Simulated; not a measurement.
# Optical spectrum of HfO2, level by level, part 2 of 2

How far do the settings move the optical read-outs of HfO2?

DFT, PBE, plane-wave PAW, default files, scalar-relativistic, independent-particle optical response without local fields.

So far, electronic dielectric constant ε∞, mean over x, y and z (by symmetry where fewer were run): step 2 (spectrum) 5.49.

In doubt: masses and optical values from hybrid runs of this build are listed as unsure, which bears on optical spectra.

**6. Functional r2SCAN**

Against step 2, at the same geometry, the functional and the cutoff change.

One rung up from the GGA: a meta-GGA.

This step: DFT, r2SCAN, plane-wave PAW, default files, scalar-relativistic, independent-particle optical response without local fields.

input.yaml reads:

```yaml
crystal:
  lattice:
    - [0.0, 2.5575, 2.5575]
    - [2.5575, 0.0, 2.5575]
    - [2.5575, 2.5575, 0.0]
  atoms:
    - { symbol: Hf, position: [0.0, 0.0, 0.0] }
    - { symbol: O, position: [0.75, 0.75, 0.75] }
    - { symbol: O, position: [0.25, 0.25, 0.25] }
kpoints:
  mp_grid: { grid: [8, 8, 8] }
scf:
  occupations: { method: fixed }
hamiltonian:
  xc: r2scan
  pseudopotentials: { kind: paw }
output:
  optics:
    e_range: [0, 20]
    de: 0.05
    sigma: 0.1
    nscf_kmesh: { grid: [10, 10, 10] }
    bands: { spectra_wanted_up_to: 20 }
```

Total energies of two functionals don't compare. The cutoff isn't typed and follows the default for these files.

Run with:

```sh
dft run input.yaml --threads 4 --pin off --max-ram 8192MiB --backend cpu --events-out ev --progress --plain --runs-dir out
```

Numbers of over 12 decimals in the logs are rounded to 6 here.

What it wrote:

```text
[...]
Crystal: 3 atoms, lattice volume = 33.456 Å³
Basis set: ecut = 500 eV, 869 PW (Γ), exchange–correlation on 108×108×108 points (64 copies of the dense FFT grid, shifted against one another)
Bands: 23, of which v1, the nominal top of the filled ones, is band 19 counted from 1 (18 counted from 0)
[...]
k-points: 29 of 512
[...]
SCF 1 converged in 10 iterations: F = -16876.160884 eV  dr2 = 5.76e-13
[...]
SCF converged after 10 iterations
Free energy (F): -16876.160884 eV
[...]
Fermi energy:    15.162197 eV
[...]
(head of the table of spectra)
# eps_inf(xx yy zz) = 4.982903 4.982903 4.982903
# eps_inf_bands = all
# eps_inf_summed_bands(xx yy zz) = 4.886602 4.886602 4.886602
# eps_inf_completed(xx yy zz) = 4.982903 4.982903 4.982903
# k_sum = mesh_cells
# eps2_relative_error = 0.0015
# eps_inf_relative_error = 0.0039
# f_sum_n_eff(xx yy zz) = 19.701533 19.701533 19.701533 of n_electrons = 38.000000
# f_sum_n_eff_momentum_only(xx yy zz) = 16.222614 16.222614 16.222614
# n_bands = 39
# n_bands_set_by = photon_energy
# valid_up_to_ev = 34.174285
# evaluated_top_ev = 100.850000
# all_electron_strengths = true
# band_completion = completed
# lanczos_steps = 7
# wanted_up_to_ev = 20.000000
# change_inside_cells = 0.0004 (estimated)
```

The job ended after 16 s (4 threads of Arm Neoverse V1, shared host; peak memory 0.82 GiB; 59 s of CPU time).

This step gave:

| Quantity | Value |
| --- | --- |
| electronic dielectric constant ε∞, mean over x, y and z (by symmetry where fewer were run) | 4.983 |
| absorption onset, first axis (α over 10⁴ cm⁻¹, or the direct gap if that lies higher) | 4.881 eV |
| main peak of Im epsilon, first axis | 9.671 eV |
| centre of weight of the strongest loss peak in the window | 13.99 eV |
| least direct gap on the mesh | 4.212 eV |
| spectra valid up to | 34.17 eV |
| program's estimate of the k-sum error in Im epsilon | 0.15 % |
| electrons in the f-sum | 19.70 |

The runs together. The Im ε by photon energy; read off at these points:

| photon energy (eV) | base run | functional r2SCAN |
| --- | --- | --- |
| 3.50 | 0 | 0 |
| 4.00 | 0.00347 | 0 |
| 4.50 | 1.13 | 0.00350 |
| 5.00 | 3.97 | 0.706 |
| 5.15 | 4.75 | 1.76 |
| 5.50 | 3.30 | 3.43 |
| 6.00 | 3.51 | 2.91 |
| 6.50 | 5.66 | 3.09 |
| 7.00 | 5.93 | 4.88 |
| 7.50 | 8.54 | 5.32 |
| 7.85 | 10.1 | 6.75 |
| 8.00 | 9.17 | 7.91 |
| 8.50 | 10.2 | 8.85 |
| 8.60 | 10.5 | 8.54 |
| 9.00 | 10.2 | 9.26 |
| 9.10 | 11.6 | 9.70 |
| 9.50 | 6.67 | 8.86 |
| 9.65 | 5.68 | 11.0 |
| 10.00 | 4.45 | 6.78 |
| 10.50 | 3.81 | 4.44 |
| 11.00 | 3.50 | 3.65 |
| 11.40 | 4.61 | 3.58 |
| 11.50 | 4.37 | 3.53 |
| 12.00 | 2.49 | 4.43 |
| 12.50 | 1.53 | 2.78 |
| 13.00 | 1.07 | 1.58 |
| 13.50 | 1.27 | 1.31 |
| 14.00 | 1.30 | 0.648 |
| 14.50 | 1.47 | 1.06 |
| 15.00 | 0.858 | 1.47 |
| 15.50 | 1.49 | 1.44 |
| 16.00 | 0.968 | 1.76 |
| 16.50 | 0.800 | 1.04 |
| 17.00 | 0.919 | 0.529 |
| 17.50 | 1.51 | 0.723 |
| 18.00 | 1.18 | 0.901 |
| 18.50 | 0.699 | 1.94 |
| 19.00 | 0.764 | 1.06 |
| 19.50 | 1.51 | 0.699 |
| 20.00 | 1.75 | 0.881 |

ε∞ goes from 5.49 to 4.98, the least direct gap goes from 3.72 to 4.21 eV, the onset goes from 4.35 to 4.88 eV and the main peak goes from 9.10 to 9.67 eV, at 1.6 times the base run's time.

**7. Static response with local fields, r2SCAN**

A static field by perturbation theory: the induced potential is included, and the Born charges come with it.

This step: DFT, r2SCAN, plane-wave PAW, default files, scalar-relativistic, static field response by perturbation theory with local fields.

input.yaml, the sections that differ from step 6:

```yaml
dielectric: {}
# crystal, kpoints, scf, hamiltonian: as in step 6
# output: removed
```

What it wrote:

```text
[...]
Crystal: 3 atoms, lattice volume = 33.456 Å³
Basis set: ecut = 500 eV, 869 PW (Γ), exchange–correlation on 108×108×108 points (64 copies of the dense FFT grid, shifted against one another)
Bands: 23, of which v1, the nominal top of the filled ones, is band 19 counted from 1 (18 counted from 0)
[...]
k-points: 59 of 512 (irreducible under 8 space group operations, time reversal used)
[...]
SCF 1 converged in 9 iterations: F = -16876.160884 eV  dr2 = 1.16e-11
[...]
DFPT response loops at Γ: preconditioner auto → none (the input reference at scf.mixing.eps_inf says where Resta's filter doesn't serve); β = 0.50; Broyden in place of MSR1
SCF converged after 9 iterations
Free energy (F): -16876.160884 eV
[...]
Fermi energy:    15.162196 eV
[...]
ε∞ (high-frequency dielectric tensor):
[...]
```

Wall time 11 s (4 threads); peak memory 0.65 GiB; 44 s of CPU time.

Numbers from this step:

```
electronic dielectric constant ε∞, mean over x, y and z (by symmetry where fewer were run) : 4.928
```

ε∞ with local fields:

```
4.93 0.00 0.00
0.00 4.93 0.00
0.00 0.00 4.93
```

Diagonal elements. Born, by row:

| atom | Z*xx (e) | Z*yy (e) | Z*zz (e) |
| --- | --- | --- | --- |
| Hf1 | 5.492 | 5.492 | 5.492 |
| O2 | -2.746 | -2.746 | -2.746 |
| O3 | -2.746 | -2.746 | -2.746 |

The ε∞ with local fields is isotropic, 4.93.

**8. Runs side by side**

Missteps, static runs and runs along another axis are left out of this table.

Times are for 4 threads of Arm Neoverse V1, shared host. The series side by side:

| no. | run | electronic dielectric constant ε∞, mean over x, y and z (by symmetry where fewer were run) | least direct gap on the mesh (eV) | time | memory (GiB) |
| --- | --- | --- | --- | --- | --- |
| 1 | spectrum | 5.493 | 3.720 | 9.6 s | 0.70 |
| 2 | base functional on a coarse mesh, 8×8×8 (k not converged) | 5.347 | 3.720 | 1.4 s | 0.23 |
| 3 | hybrid HSE06 (k not converged) | 4.214 | 5.311 | 12 min | 1.2 |
| 4 | functional LDA | 5.694 | 3.505 | 9.6 s | 0.73 |
| 5 | functional r2SCAN | 4.983 | 4.212 | 16 s | 0.82 |

**9. Results**

| Quantity | Value |
| --- | --- |
| electronic dielectric constant ε∞, mean over x, y and z (by symmetry where fewer were run) (independent particles) | 5.49 |
| absorption onset, first axis (α over 10⁴ cm⁻¹, or the direct gap if that lies higher) | 4.35 eV |
| main peak of Im epsilon, first axis | 9.10 eV |
| centre of weight of the strongest loss peak in the window, first axis | 14.7 eV |
| electronic dielectric constant ε∞, mean over x, y and z (by symmetry where fewer were run) (static response with local fields, r2SCAN) | 4.93 |

What this shows: ε∞ moves most in “hybrid HSE06, against base functional on a coarse mesh, 8×8×8” (-21 %), “functional r2SCAN” (-9 %) and “functional LDA” (+4 %). The absorption coefficient passes 10⁴ cm⁻¹ only at 4.35 eV, 0.63 eV above the least direct gap: the lowest transitions are weak or forbidden for this polarisation, or few states take part. Across the runs of step 8 the electronic dielectric constant ε∞, mean over x, y and z (by symmetry where fewer were run) runs from 4.21 (hybrid HSE06 (k not converged)) to 5.69 (functional LDA), while the wall time spans a factor of 507. In the base spectrum excitons and phonon-assisted transitions are missing, and so are local fields; PBE gaps are as a rule too small, which pulls the onset down and ε∞ up. In the base run ε includes the program's bounded estimate of what the bands above those summed add. Spin-orbit coupling is left out although heavy atoms are present.

[Logs are printed without paths, hosts, clocks, repeated set-up lines and the standing remarks that a program may print on its own settings, such as how far it seeks lower states.]

[Hosts, paths, dates, database ids (printed as entryN), source tags and the programs' standing remarks are cut or masked in the printed files.]
